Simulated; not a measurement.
## SrO (Fm-3m): S_O, q = +1

How does the lattice of SrO (Fm-3m) respond to S_O at charge +1, and which states lie at the filling edge? The model is a cell of 54 host atoms with 1 O taken out and 1 S put in.

Calculated with an electronic-structure code; plane-wave PAW DFT, r2SCAN; relaxation and single points of a defect supercell at fixed charge in a uniform background.

**1. The structure**

The cell holds 54 atoms: 27 Sr, 26 O and 1 S. Its edges and angles: a = 10.947 Å, b = 10.947 Å, c = 10.947 Å, α = 60.0°, β = 60.0°, γ = 60.0°. It derives from SrO (space group Fm-3m). Nearest the centre at fractional (0.667, 0.667, 0.333): S52 at 0.00 Å, Sr27 at 2.58 Å, Sr33 at 2.58 Å, Sr31 at 2.58 Å, Sr43 at 2.58 Å, Sr45 at 2.58 Å, Sr49 at 2.58 Å, O46 at 3.65 Å. The cell carries charge +1.

Structure file:

```xyz
54
Lattice="0.0000 7.7404 7.7404 7.7404 0.0000 7.7404 7.7404 7.7404 0.0000" Properties=species:S:1:pos:R:3 pbc="T T T"
Sr    2.5801    2.5801    2.5801
O     0.0000    0.0000    0.0000
Sr    5.1603    5.1603    2.5801
O     2.5801    2.5801    0.0000
Sr    7.7404    7.7404    2.5801
O     5.1603    5.1603    0.0000
Sr    5.1603    2.5801    5.1603
O     2.5801    0.0000    2.5801
Sr    7.7404    5.1603    5.1603
O     5.1603    2.5801    2.5801
Sr   10.3205    7.7404    5.1603
O     7.7404    5.1603    2.5801
Sr    7.7404    2.5801    7.7404
O     5.1603    0.0000    5.1603
Sr   10.3205    5.1603    7.7404
O     7.7404    2.5801    5.1603
Sr   12.9007    7.7404    7.7404
O    10.3205    5.1603    5.1603
Sr    2.5801    5.1603    5.1603
O     0.0000    2.5801    2.5801
Sr    5.1603    7.7404    5.1603
O     2.5801    5.1603    2.5801
Sr    7.7404   10.3205    5.1603
O     5.1603    7.7404    2.5801
Sr    5.1603    5.1603    7.7404
O     2.5801    2.5801    5.1603
Sr    7.7404    7.7404    7.7404
O     5.1603    5.1603    5.1603
Sr   10.3205   10.3205    7.7404
O     7.7404    7.7404    5.1603
Sr    7.7404    5.1603   10.3205
O     5.1603    2.5801    7.7404
Sr   10.3205    7.7404   10.3205
O     7.7404    5.1603    7.7404
Sr   12.9007   10.3205   10.3205
O    10.3205    7.7404    7.7404
Sr    2.5801    7.7404    7.7404
O     0.0000    5.1603    5.1603
Sr    5.1603   10.3205    7.7404
O     2.5801    7.7404    5.1603
Sr    7.7404   12.9007    7.7404
O     5.1603   10.3205    5.1603
Sr    5.1603    7.7404   10.3205
O     2.5801    5.1603    7.7404
Sr    7.7404   10.3205   10.3205
O     5.1603    7.7404    7.7404
Sr   10.3205   12.9007   10.3205
O     7.7404   10.3205    7.7404
Sr    7.7404    7.7404   12.9007
O     5.1603    5.1603   10.3205
Sr   10.3205   10.3205   12.9007
S     7.7404    7.7404   10.3205
Sr   12.9007   12.9007   12.9007
O    10.3205   10.3205   10.3205
```

Screening for the image-charge correction: ε∞ = 3.86, ε0 = 21.43, computed on the host (DFPT, PBEsol, on the r2SCAN cell), and a cell off the functional's own equilibrium shifts the ionic part.

The cell's shortest repeat is 10.9 Å.

The run is spin-polarised, with the moment locked to 1 μB.

**2. Geometry, r2SCAN**

Random displacements of about 0.05 Å break the site symmetry at the start, so that the relaxation can reach a distorted minimum if there is one. Forces are taken at one point at (¼, ¼, ¼). The cell holds 1 electron fewer than the neutral one, with a uniform background that keeps it neutral on the whole. The electron count is odd, so at least one spin is unpaired; this run locks the moment at 1 μB.

The input, qp1_M1.relax/input.yaml:

```yaml
crystal:
  lattice:
    - [0.0, 2.58013597, 2.58013597]
    - [2.58013597, 0.0, 2.58013597]
    - [2.58013597, 2.58013597, 0.0]
  atoms:
    - { symbol: Sr, position: [0.5, 0.5, 0.5] }
    - { symbol: O, position: [0.0, 0.0, 0.0] }
  supercell: [3, 3, 3]
  defects: [{ substitution: { at: 51, symbol: S } }]
total_charge: 1
basis:
  ecutwfc: 500
  xc_grid: 2
hamiltonian:
  xc: r2scan
  pseudopotentials: { kind: paw, paw: { folder: soft_1 } }
kpoints:
  mp_grid: { grid: [1, 1, 1], shift: [0.25, 0.25, 0.25] }
magnetization:
  spin_polarized: true
  initial_magnetization: 1
  spin_locking: { lock_magnetization: hard }
scf:
  occupations: { method: fixed }
  max_iter: 100
output:
  forces: true
  charged_corrections: { epsilon: 3.86, static_epsilon: 21.43 }
relax:
  f_tol: 0.02
  max_steps: 80
  random_displacement: { amplitude: 0.05, seed: 6339 }
checkpoint:
  write: "../qp1_M1.relax.run"
  compress: false
  write_wavefunctions: true
  write_every: 100000
```

Launch:

```console
> dft run input.yaml --threads 4 --pin off --max-ram 15073MiB --backend cpu --events-out ev --progress --plain --runs-dir out
```

Numbers of over 12 decimals in the logs are rounded to 6 here.

What it wrote:

```text
[... repeated set-up lines and file paths are left out, and long positions are rounded to six places ...]
Warning: This run holds its total moment fixed (magnetization.spin_locking.lock_magnetization: hard) and mixes its density by anderson or broyden (scf.mixing.algorithm, typed or taken by auto). [...]
Engine: dft, aarch64-unknown-linux-gnu
Pseudopotentials: kind: paw
Pseudopotential: Sr, paw, valence charge 10, recommended cutoff 500 eV (meta_gga), soft_1/Sr.paw
Pseudopotential: O, paw, valence charge 6, recommended cutoff 500 eV (meta_gga), soft_1/O.paw
Pseudopotential: S, paw, valence charge 6, recommended cutoff 500 eV (meta_gga), soft_1/S.paw
Functional definition: r2SCAN
  parameter k0 = 0.174
  parameter k1 = 0.065
  parameter a1 = 4.9479
  exchange = r2scan_x(k0 = k0, k1 = k1, a1 = a1)
  correlation = r2scan_c
Crystal: 54 atoms, lattice volume = 927.516 Å³
Basis set: ecut = 500 eV, 23505 PW (Γ), exchange–correlation on 160×160×160 points (8 copies of the dense FFT grid, shifted against one another)
Bands: 270, of which v1, the nominal top of the filled ones, is band 216 counted from 1 (215 counted from 0)
Symmetry: 1 space group operations
k-points: 1
Non-local potential: Sr, projectors of the file, l = 0: 3, l = 1: 2, l = 2: 2
Non-local potential: O, projectors of the file, l = 0: 2, l = 1: 2, l = 2: 1
Non-local potential: S, projectors of the file, l = 0: 2, l = 1: 2, l = 2: 1
PAW form: soft (Blöchl's): semilocal exchange-correlation on the pseudo side does not see the compensation charge
PAW frozen core: Sr, regenerated for the run's functional (the file was generated under x = pbe(κ = 0.804, μ = 0.219515), c = pbe(β = 0.066725))
PAW frozen core: O, regenerated for the run's functional (the file was generated under x = pbe(κ = 0.804, μ = 0.219515), c = pbe(β = 0.066725))
PAW frozen core: S, regenerated for the run's functional (the file was generated under x = pbe(κ = 0.804, μ = 0.219515), c = pbe(β = 0.066725))
PAW one-centre angular grid: Sr, 302 points (default); XC on 160 Gauss nodes
PAW one-centre angular grid: O, 302 points (default); XC on 160 Gauss nodes
PAW one-centre angular grid: S, 302 points (default); XC on 160 Gauss nodes
Initial density: superposition of atomic densities (chi_scale 0.1, normalization cell, long waves kept (reshape's long-wave potential 0.15 eV rms))
Starting moments: Σ|m| = 1 μB on 54 of 54 sites
Initial wavefunctions: pseudopotential atomic-orbital guess
Functional: x = r2scan, c = r2scan; τ floored in thin density (d = 2e-4 eV/Å³)
SCF iter   1: F=—  HF=-111775.764855 eV  |F-HF|=—  |Δ(HF+E_count)|=         —  Δρ=3.87e-2 (↑3.66e-2 ↓3.87e-2)  dr2=4.69e1  dr2_τ=5.11e-1  dr2_m=5.35e-2  M=1.000 μB ∫|m|=1.063 μB  β_m=1.20  ethr=3.10e-3  ⟨swp⟩=11.0  Hψ=2652  notcnv=0  defer=102
preconditioner: auto → Resta (q_TF=auto, 2.401 Å⁻¹)  ε∞=3.2  [insulator: Δε(μ)=0.009 eV  Ē_g=16.047 eV  n_scr=180 (ndim 8)  ℏωp=23.7 eV  f_vac=0.000  ε∞_Penn≈3.2]
spin=Collinear: Resta preconditioning applied to the charge; magnetization (m = ρ↑ − ρ↓) channel mixes plain (no charge-response kernel on spin).
SCF iter   2: F=—  HF=-111772.200419 eV  |F-HF|=—  |Δ(HF+E_count)|=    3.56e0  Δρ=1.62e-2 (↑1.61e-2 ↓1.62e-2)  dr2=1.11e1  dr2_τ=1.73e-1  dr2_m=2.54e-3  M=1.000 μB ∫|m|=1.192 μB  β_m=1.20  ethr=3.10e-3  ⟨swp⟩=6.0  Hψ=1140  notcnv=0  defer=102  κ⁻¹=1.0e0(r=1)
SCF iter   3: F=—  HF=-111772.302442 eV  |F-HF|=—  |Δ(HF+E_count)|=   1.02e-1  Δρ=1.04e-2 (↑1.02e-2 ↓1.04e-2)  dr2=4.99e0  dr2_τ=3.60e-2  dr2_m=6.00e-3  M=1.000 μB ∫|m|=1.225 μB  β_m=1.20  ethr=2.58e-3  ⟨swp⟩=5.0  Hψ=601  notcnv=0  defer=102  κ⁻¹=4.1e-2(r=2)
SCF iter   4: F=—  HF=-111773.381112 eV  |F-HF|=—  |Δ(HF+E_count)|=    1.08e0  Δρ=5.20e-3 (↑3.99e-3 ↓5.20e-3)  dr2=7.14e-1  dr2_τ=1.08e-2  dr2_m=3.61e-2  M=1.000 μB ∫|m|=1.257 μB  β_m=1.20  ethr=1.16e-3  ⟨swp⟩=8.0  Hψ=831  notcnv=0  defer=102  κ⁻¹=1.5e-2(r=3)
SCF iter   5: F=—  HF=-111773.488287 eV  |F-HF|=—  |Δ(HF+E_count)|=   1.07e-1  Δρ=2.65e-3 (↑2.49e-3 ↓2.65e-3)  dr2=2.09e-1  dr2_τ=3.07e-3  dr2_m=1.68e-3  M=1.000 μB ∫|m|=1.248 μB  β_m=1.20  ethr=1.66e-4  ⟨swp⟩=6.0  Hψ=970  notcnv=0  defer=104  κ⁻¹=5.3e-3(r=4)
SCF iter   6: F=—  HF=-111773.521261 eV  |F-HF|=—  |Δ(HF+E_count)|=   3.30e-2  Δρ=2.80e-3 (↑1.51e-3 ↓2.80e-3)  dr2=1.38e-1  dr2_τ=2.38e-3  dr2_m=1.13e-2  M=1.000 μB ∫|m|=1.269 μB  β_m=1.20  ethr=4.85e-5  ⟨swp⟩=4.0  Hψ=522  notcnv=0  defer=105  κ⁻¹=1.4e-3(r=5)
SCF iter   7: F=—  HF=-111773.524028 eV  |F-HF|=—  |Δ(HF+E_count)|=   2.77e-3  Δρ=1.41e-3 (↑1.22e-3 ↓1.41e-3)  dr2=4.11e-2  dr2_τ=7.87e-4  dr2_m=1.24e-3  M=1.000 μB ∫|m|=1.252 μB  β_m=1.20  ethr=3.20e-5  ⟨swp⟩=4.0  Hψ=526  notcnv=0  defer=105  κ⁻¹=7.7e-4(r=6)
SCF iter   8: F=—  HF=-111773.535368 eV  |F-HF|=—  |Δ(HF+E_count)|=   1.13e-2  Δρ=8.64e-4 (↑4.33e-4 ↓8.64e-4)  dr2=1.05e-2  dr2_τ=2.24e-4  dr2_m=1.21e-3  M=1.000 μB ∫|m|=1.263 μB  β_m=1.20  ethr=9.53e-6  ⟨swp⟩=7.5  Hψ=708  notcnv=0  defer=105  κ⁻¹=2.0e-4(r=7)
SCF iter   9: F=—  HF=-111773.536692 eV  |F-HF|=—  |Δ(HF+E_count)|=   1.32e-3  Δρ=4.30e-4 (↑2.83e-4 ↓4.30e-4)  dr2=2.31e-3  dr2_τ=4.30e-5  dr2_m=1.39e-4  M=1.000 μB ∫|m|=1.261 μB  β_m=1.20  ethr=2.45e-6  ⟨swp⟩=2.0  Hψ=655  notcnv=0  defer=105  κ⁻¹=7.0e-5(r=8)
SCF iter  10: F=—  HF=-111773.539021 eV  |F-HF|=—  |Δ(HF+E_count)|=   2.33e-3  Δρ=3.65e-4 (↑2.20e-4 ↓3.65e-4)  dr2=1.39e-3  dr2_τ=1.70e-5  dr2_m=8.13e-5  M=1.000 μB ∫|m|=1.261 μB  β_m=1.20  ethr=5.36e-7  ⟨swp⟩=1.5  Hψ=708  notcnv=0  defer=105  κ⁻¹=1.0e-4(r=8)
SCF iter  11: F=—  HF=-111773.539326 eV  |F-HF|=—  |Δ(HF+E_count)|=   3.04e-4  Δρ=3.37e-4 (↑1.87e-4 ↓3.37e-4)  dr2=9.80e-4  dr2_τ=7.67e-6  dr2_m=5.72e-5  M=1.000 μB ∫|m|=1.260 μB  β_m=1.20  ethr=3.21e-7  ⟨swp⟩=2.5  Hψ=691  notcnv=0  defer=105  κ⁻¹=2.5e-5(r=8)
SCF iter  12: F=—  HF=-111773.539622 eV  |F-HF|=—  |Δ(HF+E_count)|=   2.96e-4  Δρ=3.30e-4 (↑1.75e-4 ↓3.30e-4)  dr2=8.78e-4  dr2_τ=4.78e-6  dr2_m=5.79e-5  M=1.000 μB ∫|m|=1.261 μB  β_m=1.20  ethr=2.27e-7  ⟨swp⟩=2.0  Hψ=709  notcnv=0  defer=105  κ⁻¹=5.0e-5(r=8)
SCF iter  13: F=—  HF=-111773.539736 eV  |F-HF|=—  |Δ(HF+E_count)|=   1.14e-4  Δρ=3.30e-4 (↑1.73e-4 ↓3.30e-4)  dr2=8.78e-4  dr2_τ=4.28e-6  dr2_m=5.71e-5  M=1.000 μB ∫|m|=1.261 μB  β_m=1.20  ethr=2.04e-7  ⟨swp⟩=1.0  Hψ=440  notcnv=0  defer=105  κ⁻¹=2.6e-5(r=8)
SCF iter  14: F=—  HF=-111773.539801 eV  |F-HF|=—  |Δ(HF+E_count)|=   6.53e-5  Δρ=3.29e-4 (↑1.73e-4 ↓3.29e-4)  dr2=8.69e-4  dr2_τ=3.98e-6  dr2_m=5.48e-5  M=1.000 μB ∫|m|=1.261 μB  β_m=1.20  ethr=2.04e-7  ⟨swp⟩=1.0  Hψ=440  notcnv=0  defer=105  κ⁻¹=5.3e-6(r=8)
[...]
iter 1 solved again at ethr=3.09e-12 eV; its pass at ethr=3.10e-3 eV (dr2=1.33e-8 eV) is discarded
SCF iter   1: F=—  HF=-111775.621813 eV  |F-HF|=—  |Δ(HF+E_count)|=         —  Δρ=1.05e-6 (↑4.59e-7 ↓1.05e-6)  dr2=1.30e-8  dr2_τ=2.48e-10  dr2_m=2.33e-9  M=1.000 μB ∫|m|=1.239 μB  β_m=1.20  ethr=3.09e-12  ⟨swp⟩=2.0  Hψ=1597  notcnv=0  defer=98
SCF iter   2: F=—  HF=-111775.621813 eV  |F-HF|=—  |Δ(HF+E_count)|=   2.63e-9  Δρ=1.25e-6 (↑3.94e-7 ↓1.25e-6)  dr2=2.04e-8  dr2_τ=1.14e-10  dr2_m=2.12e-9  M=1.000 μB ∫|m|=1.239 μB  β_m=1.20  ethr=3.03e-12  ⟨swp⟩=1.0  Hψ=1341  notcnv=0  κ⁻¹=1.0e0(r=1)
SCF iter   3: F=—  HF=-111775.621813 eV  |F-HF|=—  |Δ(HF+E_count)|=  7.71e-10  Δρ=1.23e-6 (↑3.78e-7 ↓1.23e-6)  dr2=1.91e-8  dr2_τ=1.34e-10  dr2_m=2.31e-9  M=1.000 μB ∫|m|=1.239 μB  β_m=1.20  ethr=3.03e-12  ⟨swp⟩=3.0  Hψ=901  notcnv=0  κ⁻¹=2.3e-2(r=2)
SCF iter   4: F=—  HF=-111775.621813 eV  |F-HF|=—  |Δ(HF+E_count)|=  5.09e-10  Δρ=1.14e-6 (↑3.76e-7 ↓1.14e-6)  dr2=1.68e-8  dr2_τ=1.16e-10  dr2_m=1.89e-9  M=1.000 μB ∫|m|=1.239 μB  β_m=1.20  ethr=3.03e-12  ⟨swp⟩=3.0  Hψ=903  notcnv=0  κ⁻¹=1.1e-2(r=3)
SCF iter   5: F=—  HF=-111775.621813 eV  |F-HF|=—  |Δ(HF+E_count)|=  9.60e-10  Δρ=7.28e-7 (↑2.95e-7 ↓7.28e-7)  dr2=8.08e-9  dr2_τ=1.09e-10  dr2_m=8.67e-10  M=1.000 μB ∫|m|=1.239 μB  β_m=1.20  ethr=3.03e-12  ⟨swp⟩=3.5  Hψ=1296  notcnv=0  κ⁻¹=2.6e-3(r=4)
SCF iter   6: F=-111775.621813 eV  HF=-111775.621813 eV  |F-HF|=1.15e-9  |Δ(HF+E_count)|=  3.20e-10  Δρ=3.40e-7 (↑2.21e-7 ↓3.40e-7)  dr2=2.50e-9  dr2_τ=2.61e-11  dr2_m=1.52e-10  M=1.000 μB ∫|m|=1.239 μB  ethr=1.87e-12  ⟨swp⟩=3.0  Hψ=1204  notcnv=0
SCF 6 converged in 6 iterations: F = -111775.621813 eV  dr2 = 2.50e-9
relax step   6: F+E_penalty+E_count = -111775.62181337 eV  Δ(F+E_penalty+E_count) = -6.941e-9 eV  max|allowed force component| = 1.807e-2 eV/Å  Δτ_max = 0.0000 Å  (6 SCF iters, accepted)
NSCF: frozen V_eff on 1 k-points
the band table was solved once a step of the walk had ended and its energy, with any forces and stress, was formed, with the checks that follow a solve (2930 applications of the Hamiltonian). They found nothing against the state; [...]
iter 1 solved again at ethr=1.00e-12 eV; its pass at ethr=3.10e-3 eV (dr2=2.82e-9 eV) is discarded
SCF iter   1: F=—  HF=-111775.621813 eV  |F-HF|=—  |Δ(HF+E_count)|=         —  Δρ=3.41e-7 (↑2.22e-7 ↓3.41e-7)  dr2=2.51e-9  dr2_τ=2.63e-11  dr2_m=1.52e-10  M=1.000 μB ∫|m|=1.239 μB  β_m=1.20  ethr=1.00e-12  ⟨swp⟩=2.0  Hψ=1927  notcnv=0
SCF iter   2: F=-111775.621813 eV  HF=-111775.621813 eV  |F-HF|=1.31e-10  |Δ(HF+E_count)|=  1.89e-10  Δρ=1.84e-7 (↑1.70e-7 ↓1.84e-7)  dr2=9.49e-10  dr2_τ=1.12e-11  dr2_m=2.60e-11  M=1.000 μB ∫|m|=1.239 μB  ethr=1.00e-12  ⟨swp⟩=3.0  Hψ=903  notcnv=0
SCF 7 converged in 2 iterations: F = -111775.621813 eV  dr2 = 9.49e-10
NSCF: frozen V_eff on 1 k-points
the band table was solved once a step of the walk had ended and its energy, with any forces and stress, was formed, with the checks that follow a solve (1926 applications of the Hamiltonian). They found nothing against the state; [...]
SCF converged after 2 iterations
Stability not checked: this state was not tested for a lower state beside it, because the mixer in use, unlike msr1, does not test its closes by its own steps (another_mixer; see scf.mixing.algorithm and scf.lower_state_search)
Magnetization: 1.0000 μB (216.0000 up, 215.0000 down)
Absolute magnetization: 1.2367 μB (∫|ρ↑−ρ↓|, with the PAW one-centre terms)
Spin contamination: 0.0020 ħ² per cell (⟨S²⟩ above its minimum at these occupations)
Per-site moments (μB) at R_I (Å): [(-0.000657505, 1.053065), (0.053507, 1.003869), (-0.000655854, 1.053216), [... 51 left out ...]
Free energy (F): -111775.621813 eV
Harris-Foulkes:  -111775.621813 eV  (|F-HF|=1.31e-10)
Internal energy: -111775.621813 eV  (E = F + TS)
E sigma→0 (E₀):  -111775.621813 eV
Fermi energy:    7.590755 (↑ 7.550399, ↓ 7.590755) eV
--- Per-component energies (eV) ---
  E_band       = -1868.425090
  E_kinetic    = 10888.276256
  E_local      = -23738.903757  (includes V_loc(G=0)·N_el)
  E_nonlocal   = 7657.665680
  E_hartree    = 6334.861832
  E_xc         = -6436.116474
  E_vxc        = -7425.912707  (∫ρ·V_xc dr)
  E_paw        = -78112.709068  (= ΣΔE_a)
  E_vpaw       = -2343.012017  (= ΣTr[D̂ρ^β])
  E_aug_tail   = 0.007228  (compensation charges beyond the density's cutoff)
  E_vtau       = 423.730848  (kinetic-family band-sum trace: ∫τ·v_τ [+ j·A + Jᵃ·Aᵃ] dr)
  E_ewald      = -28363.820297
  E_core_change = -4.883213  (= ΣΔE_core)
  E_smearing   = -0.000000  (= −TS)
  E_closure    = -0.000000  (closes the sum)
  E_deformation_potential = 18.724792  (in the stress; not in F)
  Σ components = -111775.621813   (vs F -111775.621813, Δ=0.00e0)
--- Forces (eV/Å), atoms counted from 1 ---
  atom   1  Sr     0.01141764     0.00235211    -0.01172481
  atom   2  O     -0.01298432    -0.00061133     0.00671358
  [... 24 atoms left out ...]
  atom  27  Sr    -0.01083863    -0.00473303     0.01084212
  [... 3 atoms left out ...]
  atom  31  Sr    -0.00028509     0.00657885    -0.00198300
  [... 1 atom left out ...]
  atom  33  Sr    -0.01007125     0.00166358     0.00423120
  [... 2 atoms left out ...]
  atom  36  O      0.00425889     0.00680597    -0.00021964
  [... 6 atoms left out ...]
  atom  43  Sr     0.00197491    -0.00109757    -0.01017136
  [... 1 atom left out ...]
  atom  45  Sr     0.00096518    -0.00392355     0.00168048
  [... 2 atoms left out ...]
  atom  48  O      0.00048406     0.00772375    -0.00808779
  atom  49  Sr     0.01040249     0.00331977    -0.00169119
  [... 2 atoms left out ...]
  atom  52  S      0.00089046    -0.00077735    -0.00135202
  [... 1 atom left out ...]
  atom  54  O      0.00264633     0.00094344    -0.00277185
  max |Σ_I F_I| component: 4.09e-3 eV/Å
--- Charged-cell corrections in eV (Makov–Payne, q = +1.000 e, ε = 21.430) ---
  F (periodic)     = -111775.621813  (uncorrected; the corrections below are reported, never added to it)
  E_corr1          = +0.099502  (monopole, q²α_M/2εL)
  F Makov-Payne    = -111775.522311  (F + E_corr1; no measured alignment; for a localised charge, not one spread in a band: unchecked)
  no potential alignment in this run, which stands beside a crystal: run the host's input off dft write-host-input, and read the two finished runs by dft place-levels (neither reads a slab, a wire or a sheet, whose cell leaves a vacuum)
--- Band table (eV) ---
  k-point 0 ↑: bands = ["-25.7027", "-25.6525", "-25.6285", "-25.6248", [... 262 left out ...] "15.6649", "15.6716", "15.6837", "15.9783"]
  k-point 0 ↓: bands = ["-25.7033", "-25.6532", "-25.6292", "-25.6254", [... 262 left out ...] "15.6754", "15.6774", "15.6939", "15.9923"]
--- Relaxed structure (6 steps of the walk, 5 accepted, 0 SCFs on fresh bases) ---
  F+E_penalty+E_count = -111775.62181337 eV   max|allowed force component| = 1.807e-2 eV/Å
  atoms:
    - { symbol: Sr, position: [0.166930, 0.166400, 0.167841] }
    - { symbol: O, position: [0.002334, 0.002088, -0.002169] }
    [... 24 atoms left out ...]
    - { symbol: Sr, position: [0.488579, 0.487489, 0.511398] }
    [... 3 atoms left out ...]
    - { symbol: Sr, position: [0.487774, 0.844992, 0.155619] }
    [... 1 atom left out ...]
    - { symbol: Sr, position: [0.488756, 0.845998, 0.511428] }
    [... 2 atoms left out ...]
    - { symbol: O, position: [0.331534, 0.666569, 0.668679] }
    [... 6 atoms left out ...]
    - { symbol: Sr, position: [0.844408, 0.487239, 0.156174] }
    [... 1 atom left out ...]
    - { symbol: Sr, position: [0.845452, 0.488132, 0.511923] }
    [... 2 atoms left out ...]
    - { symbol: O, position: [0.666536, 0.330909, 0.669308] }
    - { symbol: Sr, position: [0.844556, 0.845467, 0.156310] }
    [... 2 atoms left out ...]
    - { symbol: S, position: [0.666506, 0.666540, 0.333887] }
    [... 1 atom left out ...]
    - { symbol: O, position: [0.666509, 0.666788, 0.669397] }
```

It took 9.3 min on 4 threads of Arm Neoverse V1, shared host; peak memory 3.8 GiB.

Step by step:

| step | energy less that of the first step (eV) | largest force component (eV/Å) |
| --- | --- | --- |
| 1 | 0.0000 | 3.5233 |
| 2 | -1.8879 | 0.3315 |
| 3 | -1.6741 | 0.7821 |
| 4 | -2.0580 | 0.1234 |
| 5 | -2.0802 | 0.0181 |
| 6 | -2.0802 | 0.0181 |

Relaxation step 3 was tried and not accepted.

The atoms that moved most (Å, from the sites as typed, ahead of the random displacement, the mean shift of all atoms taken out):

| atom | dx | dy | dz | length |
| --- | --- | --- | --- | --- |
| Sr27 | -0.012 | -0.003 | -0.184 | 0.184 |
| Sr33 | 0.184 | -0.002 | 0.012 | 0.184 |
| Sr43 | -0.183 | 0.001 | -0.012 | 0.183 |
| Sr31 | 0.002 | -0.183 | -0.003 | 0.183 |
| Sr45 | -0.003 | 0.183 | 0.003 | 0.183 |
| Sr49 | 0.011 | 0.004 | 0.182 | 0.183 |
| O20 | 0.000 | -0.045 | 0.002 | 0.045 |
| O12 | 0.001 | 0.045 | -0.003 | 0.045 |

The largest force component ends at 0.0181 eV/Å, within the tolerance of 0.02 eV/Å. The energy fell by 2.08 eV, counted from the randomly displaced start.

Neighbours of S52 at the end:

| atom | distance (Å) |
| --- | --- |
| Sr49 | 2.763 |
| Sr45 | 2.763 |
| Sr27 | 2.763 |
| Sr31 | 2.763 |
| Sr33 | 2.763 |
| Sr43 | 2.763 |
| O36 | 3.666 |
| O14 | 3.668 |
| O48 | 3.673 |
| O38 | 3.674 |
| O54 | 3.674 |
| O50 | 3.674 |
| O22 | 3.677 |
| O34 | 3.677 |
| O16 | 3.678 |
| O10 | 3.678 |

[end of part 1 of 2]

[Logs are printed without paths, hosts, clocks, repeated set-up lines and the standing remarks that a program may print on its own settings, such as how far it seeks lower states.]

[Hosts, paths, dates, database ids (printed as entryN), source tags and the programs' standing remarks are cut or masked in the printed files.]

[A defect's name tells the site on which it was built; relaxed atoms can leave that site.]

[For some hosts the program warned that the k-mesh of the response run may be too coarse for force constants and the static dielectric constant; such warnings are not shown here.]
